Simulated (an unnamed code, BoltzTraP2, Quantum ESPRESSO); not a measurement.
**Quantum ESPRESSO and the unnamed code on the carriers of LaN**

Aim: do two plane-wave programs agree on the gap, masses and deformation potentials of LaN?

Main program and level: Quantum ESPRESSO 7.5 and the unnamed code; DFT LDA, scalar-relativistic, plane waves, GBRV ultrasoft pseudopotentials, in the first sound run; inputs show where later runs differ.

**1. The structure**

It takes space group P4/nmm (No. 129, tetragonal). Conventional cell: a = 4.359 Å, b = 4.359 Å, c = 3.550 Å, α = 90.00°, β = 90.00°, γ = 90.00°. Nearest to La lie 4 N at 2.40 Å. Nearest to N lie 4 La at 2.40 Å. Farther neighbours and most contacts between anions are not listed.

**2. Ground state, Quantum ESPRESSO**

The self-consistent density of the unstrained cell, on which its band runs build.

scf.in

```
&control
   calculation = 'scf'
   prefix = 'x'
   outdir = './tmp'
   pseudo_dir = './pseudo'
   tprnfor = .true.
   tstress = .true.
/
&system
   ibrav = 0
   nat = 4
   ntyp = 2
   ecutwfc = 45.0
   ecutrho = 270.0
   occupations = 'fixed'
   nbnd = 18
/
&electrons
   conv_thr = 1.0d-12
   mixing_beta = 0.7
   electron_maxstep = 100
/
ATOMIC_SPECIES
 La    138.9055  La.upf
 N      14.0070  N.upf
CELL_PARAMETERS angstrom
     4.359285046    0.000000000    0.000000000
     0.000000000    4.359285046    0.000000000
     0.000000000    0.000000000    3.550002041
ATOMIC_POSITIONS crystal
 La     0.500000000   0.000000000   0.284665445
 La     0.000000000   0.500000000   0.715334555
 N      0.500000000   0.500000000   0.000000000
 N      0.000000000   0.000000000   0.000000000
K_POINTS automatic
 6 6 6 0 0 0
```

The run is started by

```console
> OMP_NUM_THREADS=1 mpirun -n 4 pw.x -nk 4 -in scf.in > scf.out
```

What it wrote:

```text
Program PWSCF v.7.5

     This program is part of the open-source Quantum ESPRESSO suite
     for quantum simulation of materials; please cite
         "P. Giannozzi et al., J. Phys.:Condens. Matter 21 395502 (2009);
         "P. Giannozzi et al., J. Phys.:Condens. Matter 29 465901 (2017);
         "P. Giannozzi et al., J. Chem. Phys. 152 154105 (2020);
     in publications or presentations arising from this work. More details at

     Message from routine setup:
     using ibrav=0 with symmetry is DISCOURAGED, use correct ibrav instead

     G-vector sticks info
     --------------------
     sticks:   dense  smooth     PW     G-vecs:    dense   smooth      PW
     Sum        1465     973    293                34155    18601    3131

     Using Slab Decomposition

     bravais-lattice index     =            0
     lattice parameter (alat)  =       8.2379  a.u.
     unit-cell volume          =     455.2561 (a.u.)^3
     number of atoms/cell      =            4
     number of atomic types    =            2
     number of electrons       =        32.00
     number of Kohn-Sham states=           18
     kinetic-energy cutoff     =      45.0000  Ry
     charge density cutoff     =     270.0000  Ry
     scf convergence threshold =      1.0E-12
     mixing beta               =       0.7000
     number of iterations used =            8  plain     mixing
     Exchange-correlation= SLA  PZ   NOGX NOGC
                           (   1   1   0   0   0   0   0)

     celldm(1)=   8.237855  celldm(2)=   0.000000  celldm(3)=   0.000000
     celldm(4)=   0.000000  celldm(5)=   0.000000  celldm(6)=   0.000000

     crystal axes: (cart. coord. in units of alat)
               a(1) = (   1.000000   0.000000   0.000000 )
               a(2) = (   0.000000   1.000000   0.000000 )
               a(3) = (   0.000000   0.000000   0.814354 )

     reciprocal axes: (cart. coord. in units 2 pi/alat)
               b(1) = (  1.000000  0.000000  0.000000 )
               b(2) = (  0.000000  1.000000  0.000000 )
               b(3) = (  0.000000  0.000000  1.227967 )

     PseudoPot. # 1 for La read from file:
     ./pseudo/La.upf
     Pseudo is Ultrasoft + core correction, Zval = 11.0
     Using radial grid of  995 points,  8 beta functions with:
                l(1) =   0
                l(2) =   0
                l(3) =   1
                l(4) =   1
                l(5) =   2
                l(6) =   2
                l(7) =   3
                l(8) =   3
     Q(r) pseudized with  8 coefficients,  rinner =    1.700   1.700   1.700
                                                       1.700   1.700   1.700
                                                       1.700

     PseudoPot. # 2 for N  read from file:
     ./pseudo/N.upf
     Pseudo is Ultrasoft + core correction, Zval =  5.0
     Using radial grid of  729 points,  4 beta functions with:
                l(1) =   0
                l(2) =   0
                l(3) =   1
                l(4) =   1
     Q(r) pseudized with  8 coefficients,  rinner =    0.900   0.900   0.900

     atomic species   valence    mass     pseudopotential
     La               11.00   138.90550     La( 1.00)
     N                 5.00    14.00700     N ( 1.00)

     16 Sym. Ops., with inversion, found ( 8 have fractional translation)

   Cartesian axes

     site n.     atom                  positions (alat units)
         1        La     tau(   1) = (   0.5000000   0.0000000   0.2318185  )
         2        La     tau(   2) = (   0.0000000   0.5000000   0.5825357  )
         3        N      tau(   3) = (   0.5000000   0.5000000   0.0000000  )
         4        N      tau(   4) = (   0.0000000   0.0000000   0.0000000  )

     number of k points=    40
                       cart. coord. in units 2pi/alat
        k(    1) = (   0.0000000   0.0000000   0.0000000), wk =   0.0092593
        k(    2) = (   0.0000000   0.0000000   0.2046612), wk =   0.0185185
        k(    3) = (   0.0000000   0.0000000   0.4093223), wk =   0.0185185
        k(    4) = (   0.0000000   0.0000000  -0.6139835), wk =   0.0092593
        k(    5) = (   0.0000000   0.1666667   0.0000000), wk =   0.0370370
        k(    6) = (   0.0000000   0.1666667   0.2046612), wk =   0.0740741
        k(    7) = (   0.0000000   0.1666667   0.4093223), wk =   0.0740741
        k(    8) = (   0.0000000   0.1666667  -0.6139835), wk =   0.0370370
        k(    9) = (   0.0000000   0.3333333   0.0000000), wk =   0.0370370
        k(   10) = (   0.0000000   0.3333333   0.2046612), wk =   0.0740741
        k(   11) = (   0.0000000   0.3333333   0.4093223), wk =   0.0740741
        k(   12) = (   0.0000000   0.3333333  -0.6139835), wk =   0.0370370
        k(   13) = (   0.0000000  -0.5000000   0.0000000), wk =   0.0185185
        k(   14) = (   0.0000000  -0.5000000   0.2046612), wk =   0.0370370
        k(   15) = (   0.0000000  -0.5000000   0.4093223), wk =   0.0370370
        k(   16) = (   0.0000000  -0.5000000  -0.6139835), wk =   0.0185185
[...]
k(   33) = (   0.3333333  -0.5000000   0.0000000), wk =   0.0370370
        k(   34) = (   0.3333333  -0.5000000   0.2046612), wk =   0.0740741
        k(   35) = (   0.3333333  -0.5000000   0.4093223), wk =   0.0740741
        k(   36) = (   0.3333333  -0.5000000  -0.6139835), wk =   0.0370370
        k(   37) = (  -0.5000000  -0.5000000   0.0000000), wk =   0.0092593
        k(   38) = (  -0.5000000  -0.5000000   0.2046612), wk =   0.0185185
        k(   39) = (  -0.5000000  -0.5000000   0.4093223), wk =   0.0185185
        k(   40) = (  -0.5000000  -0.5000000  -0.6139835), wk =   0.0092593

     Dense  grid:    34155 G-vectors     FFT dimensions: (  48,  48,  36)

     Smooth grid:    18601 G-vectors     FFT dimensions: (  36,  36,  30)

     Check: negative core charge=   -0.000002

     Initial potential from superposition of free atoms

     starting charge      31.9427, renormalised to      32.0000

     negative rho (up, down):  1.635E-01 0.000E+00
     Starting wfcs are   48 randomized atomic wfcs

     per-process dynamical memory:    40.5 Mb

     Self-consistent Calculation

     iteration #  1     ecut=    45.00 Ry     beta= 0.70
     Davidson diagonalization with overlap
     ethr =  1.00E-02,  avg # of iterations =  2.0

     negative rho (up, down):  1.541E-01 0.000E+00

     total energy              =    -244.07230578 Ry
     estimated scf accuracy    <       1.79223573 Ry

     iteration #  2     ecut=    45.00 Ry     beta= 0.70
     Davidson diagonalization with overlap
     ethr =  5.60E-03,  avg # of iterations =  5.2

     negative rho (up, down):  7.559E-02 0.000E+00

[...]
total energy              =    -245.11500411 Ry
     estimated scf accuracy    <          4.5E-10 Ry

     iteration # 16     ecut=    45.00 Ry     beta= 0.70
     Davidson diagonalization with overlap
     ethr =  1.42E-12,  avg # of iterations =  4.3

     negative rho (up, down):  1.027E-01 0.000E+00

     total energy              =    -245.11500411 Ry
     estimated scf accuracy    <          1.8E-11 Ry

     iteration # 17     ecut=    45.00 Ry     beta= 0.70
     Davidson diagonalization with overlap
     ethr =  1.00E-13,  avg # of iterations =  5.5

     negative rho (up, down):  1.027E-01 0.000E+00

     total energy              =    -245.11500411 Ry
     estimated scf accuracy    <          8.1E-11 Ry

     iteration # 18     ecut=    45.00 Ry     beta= 0.70
     Davidson diagonalization with overlap
     ethr =  1.00E-13,  avg # of iterations =  4.0

     negative rho (up, down):  1.027E-01 0.000E+00

     End of self-consistent calculation

          k = 0.0000 0.0000 0.0000 (  2303 PWs)   bands (ev):

   -18.1688 -17.5877  -2.5529  -2.5529  -2.0334  -0.9432  -0.9432  -0.7334
     1.0012   1.9224  10.1705  12.0534  12.0534  12.1285  13.0498  13.0498
    14.4836  15.5999

          k = 0.0000 0.0000 0.2047 (  2350 PWs)   bands (ev):

   -18.1034 -17.5913  -2.4249  -2.4249  -2.3847  -1.1736  -1.0077  -1.0077
     1.0795   2.2456  10.3940  11.3488  11.6233  11.6233  12.7897  12.7897
    14.6806  15.7533

          k = 0.0000 0.0000 0.4093 (  2322 PWs)   bands (ev):

   -17.9449 -17.6241  -2.9868  -2.0891  -2.0891  -1.9073  -1.2179  -1.2179
     1.2465   2.7473  10.2397  10.3599  11.0520  11.0520  12.1115  12.1115
    15.2033  16.3669

          k = 0.0000 0.0000-0.6140 (  2318 PWs)   bands (ev):

   -17.8211 -17.6841  -3.2505  -2.2337  -1.7717  -1.7717  -1.4735  -1.4735
     1.3361   2.9649   9.7859  10.1812  10.8712  10.8712  11.7255  11.7255
    15.6646  16.3269

          k = 0.0000 0.1667 0.0000 (  2319 PWs)   bands (ev):

   -18.1273 -17.6233  -2.7223  -2.4569  -2.0680  -1.2804  -1.0650  -0.7973
     1.4396   2.4023  10.3471  11.8007  11.9151  12.0886  12.7952  12.8737
    14.9075  15.6740

          k = 0.0000 0.1667 0.2047 (  2313 PWs)   bands (ev):

   -18.0658 -17.6216  -2.7442  -2.3373  -2.2566  -1.5284  -1.1101  -0.9437
     1.4910   2.5579  10.5218  11.0261  11.5650  11.8933  12.5514  12.6918
    15.1115  15.8641

          k = 0.0000 0.1667 0.4093 (  2324 PWs)   bands (ev):

   -17.9188 -17.6404  -3.1479  -2.3240  -2.0274  -1.8766  -1.2709  -1.1793
     1.6146   2.7858  10.1223  10.3298  10.9161  11.5752  11.8248  12.4193
    15.6130  16.4503

          k = 0.0000 0.1667-0.6140 (  2308 PWs)   bands (ev):

   -17.8065 -17.6875  -3.3866  -2.5294  -1.7416  -1.6138  -1.4822  -1.4691
     1.6850   2.8732   9.8803   9.9440  10.7094  11.4165  11.5404  12.1763
    15.9844  16.6002

          k = 0.0000 0.3333 0.0000 (  2314 PWs)   bands (ev):

[...]
15.4187  15.5975

          k = 0.0000 0.3333 0.2047 (  2320 PWs)   bands (ev):

[...]
15.6499  15.8686

          k = 0.0000 0.3333 0.4093 (  2312 PWs)   bands (ev):

[...]
16.3836  16.5110

          k = 0.0000 0.3333-0.6140 (  2316 PWs)   bands (ev):

[...]
16.5666  16.6139

          k = 0.0000-0.5000 0.0000 (  2310 PWs)   bands (ev):

[...]
15.4254  15.4254

          k = 0.0000-0.5000 0.2047 (  2300 PWs)   bands (ev):

[...]
15.7389  15.7389

          k = 0.0000-0.5000 0.4093 (  2328 PWs)   bands (ev):

[...]
16.5805  16.5805

          k = 0.0000-0.5000-0.6140 (  2356 PWs)   bands (ev):

[...]
16.7319  16.7319

          k = 0.1667 0.1667 0.0000 (  2317 PWs)   bands (ev):

[...]
k = 0.1667 0.1667 0.2047 (  2322 PWs)   bands (ev):

[...]
k = 0.1667 0.1667 0.4093 (  2314 PWs)   bands (ev):

[...]
k = 0.1667 0.1667-0.6140 (  2316 PWs)   bands (ev):

[...]
k = 0.1667 0.3333 0.0000 (  2317 PWs)   bands (ev):

[...]
k = 0.1667 0.3333 0.2047 (  2316 PWs)   bands (ev):

[...]
k = 0.1667 0.3333 0.4093 (  2317 PWs)   bands (ev):

[...]
k = 0.1667 0.3333-0.6140 (  2320 PWs)   bands (ev):

[...]
k = 0.1667-0.5000 0.0000 (  2308 PWs)   bands (ev):

[...]
k = 0.1667-0.5000 0.2047 (  2306 PWs)   bands (ev):

[...]
k = 0.1667-0.5000 0.4093 (  2328 PWs)   bands (ev):

[...]
k = 0.1667-0.5000-0.6140 (  2344 PWs)   bands (ev):

[...]
k = 0.3333 0.3333 0.0000 (  2316 PWs)   bands (ev):

[...]
k = 0.3333 0.3333 0.2047 (  2321 PWs)   bands (ev):

[...]
k = 0.3333 0.3333 0.4093 (  2330 PWs)   bands (ev):

[...]
k = 0.3333 0.3333-0.6140 (  2320 PWs)   bands (ev):

[...]
k = 0.3333-0.5000 0.0000 (  2328 PWs)   bands (ev):

[...]
15.3078  15.3078

          k = 0.3333-0.5000 0.2047 (  2318 PWs)   bands (ev):

[...]
15.7216  15.7216

          k = 0.3333-0.5000 0.4093 (  2328 PWs)   bands (ev):

[...]
16.1930  16.1931

          k = 0.3333-0.5000-0.6140 (  2324 PWs)   bands (ev):

[...]
16.2693  16.2696

          k =-0.5000-0.5000 0.0000 (  2320 PWs)   bands (ev):

   -17.8399 -17.8399  -3.9929  -3.9929  -1.1514  -1.1514  -0.7792  -0.7792
     3.7523   3.7523   9.9866   9.9866  11.7660  11.7660  12.5435  12.5435
    15.1746  15.1746

          k =-0.5000-0.5000 0.2047 (  2304 PWs)   bands (ev):

   -17.8077 -17.8077  -3.8093  -3.8093  -1.5088  -1.5088  -0.9974  -0.9974
     3.7265   3.7265  10.4737  10.4737  11.8268  11.8268  12.3603  12.3603
    15.6794  15.6794

          k =-0.5000-0.5000 0.4093 (  2352 PWs)   bands (ev):

   -17.7422 -17.7422  -3.3020  -3.3020  -2.1476  -2.1476  -1.5865  -1.5865
     3.6943   3.6943  11.3177  11.3177  11.9539  11.9539  12.1512  12.1512
    16.2841  16.4433

          k =-0.5000-0.5000-0.6140 (  2328 PWs)   bands (ev):

   -17.7088 -17.7088  -2.7898  -2.7898  -2.4379  -2.4379  -2.1449  -2.1449
     3.6872   3.6872  11.6978  11.6978  12.0206  12.0206  12.0973  12.0973
    16.2827  16.2830

     highest occupied, lowest unoccupied level (ev):    13.3071   14.4836

!    total energy              =    -245.11500411 Ry
     estimated scf accuracy    <          5.9E-13 Ry

     The total energy is the sum of the following terms:
     one-electron contribution =       7.41848672 Ry
     hartree contribution      =      17.91512332 Ry
     xc contribution           =    -108.88922483 Ry
     ewald contribution        =    -161.55938932 Ry

     convergence has been achieved in  18 iterations

     negative rho (up, down):  1.027E-01 0.000E+00

     Forces acting on atoms (cartesian axes, Ry/au):

     atom    1 type  1   force =     0.00000000    0.00000000    0.00001185
     atom    2 type  1   force =     0.00000000    0.00000000   -0.00001185
     atom    3 type  2   force =     0.00000000    0.00000000    0.00000000
     atom    4 type  2   force =     0.00000000    0.00000000    0.00000000

     Total force =     0.000017     Total SCF correction =     0.000001

     Computing stress (Cartesian axis) and pressure

     negative rho (up, down):  1.027E-01 0.000E+00
          total   stress  (Ry/bohr**3)                   (kbar)     P=        0.45
   0.00000284   0.00000000   0.00000000            0.42        0.00        0.00
   0.00000000   0.00000284   0.00000000            0.00        0.42        0.00
   0.00000000   0.00000000   0.00000354            0.00        0.00        0.52

     Writing all to output data dir ./tmp/x.save/ :
     XML data file, charge density, pseudopotentials, collected wavefunctions

   JOB DONE.
```

Wall time 21 s (4 MPI ranks of Arm Neoverse V2, shared host); peak memory 0.15 GiB; 83 s of CPU time.

A gap read on the k-mesh alone can miss the band edges.

This step gave:

- free energy: -3334.9595 eV
- energy per atom: -833.7399 eV
- volume per atom: 16.87 Å³
- pressure: 0.04533 GPa
- gap on the ground-state mesh: 1.176 eV

At this level the gap is 1.18 eV on the k-mesh of the self-consistent run, which can miss the band edges.

(Continued in part 2 of 5.)

[Launcher and loader lines and one remark on files are left out of these logs.]

[Logs are printed without paths, hosts, clocks, repeated set-up lines and the standing remarks that a program may print on its own settings, such as how far it seeks lower states.]

[Hosts, paths, dates, database ids (printed as entryN), source tags and the programs' standing remarks are cut or masked in the printed files.]
